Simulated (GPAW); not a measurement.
# RbCl (Fm-3m): ε∞ against the local-field cutoff

The size of the dielectric matrix of RbCl (Fm-3m) is raised step by step, on the same bands.

It takes space group Fm-3m (No. 225, cubic). The conventional cell has a = 6.548 Å, b = 6.548 Å, c = 6.548 Å, α = 90.00°, β = 90.00°, γ = 90.00°. Rb on site a has 6 Cl at 3.27 Å as nearest neighbours. Cl on site b is surrounded by 6 Rb at 3.27 Å.

Method: GPAW 26.7.0, PBE, RPA, k-mesh 9×9×9, Lorentzian half width 0.15 eV.

Launch of the response step: `OMP_NUM_THREADS=1 python df.py`. The series took 3.7 min in all, its band step included, on 1 thread of Arm Neoverse V2, on a shared host.

```
cutoff (eV)  time of the step (s)      ε∞
         20                    11  2.2539
         40                    12  2.2008
         60                    12  2.1981
        100                    19  2.1945
        150                    37       ?
```

The number of plane waves grows as cutoff^(3/2); a common extrapolation takes the result as linear in its inverse.

Working, on the rows shown:

| x = cutoff^(−3/2) (eV^−3/2) | y = ε∞ |
| --- | --- |
| 0.0111803 | 2.2539 |
| 0.00395285 | 2.2008 |
| 0.00215166 | 2.1981 |
| 0.001 | 2.1945 |

Means: x̄ = 0.0045712, ȳ = 2.2118. Σ(x − x̄)(y − ȳ) = 0.00038, Σ(x − x̄)² = 6.267e-05. Slope = 0.00038 / 6.267e-05 = 6.063; intercept = ȳ − slope · x̄ = 2.1841. The line misses the rows shown by at most 0.0073.

Question: What does the fit predict for the withheld row, and how well does it do?

Answer: At x = 0.00054433 the line gives y = 2.1874. The run gave 2.1931, so the extrapolation is off by 0.0057, 9 % of the range in the table. The law describes these rows poorly: it misses even the rows shown by over a tenth of the range.

Refitted with all rows, the slope is 5.821 and the intercept 2.1862. The line reaches 2.186 at infinite cutoff, 0.3 % from the last run, while the last two runs differ by 0.06 %. ε∞ moves in steps as shells of reciprocal vectors enter, so the limit is good only to about the larger of these. The cell comes from an older database entry, whose edges can be off by a per cent or so. Excitons are left out; PBE gaps are as a rule too small. The values come from a sum over the points of one k-mesh and carry its error, which grows as the direct gap shrinks. Spin-orbit coupling is left out.

[Logs are printed without paths, hosts, clocks, repeated set-up lines and the standing remarks that a program may print on its own settings, such as how far it seeks lower states.]
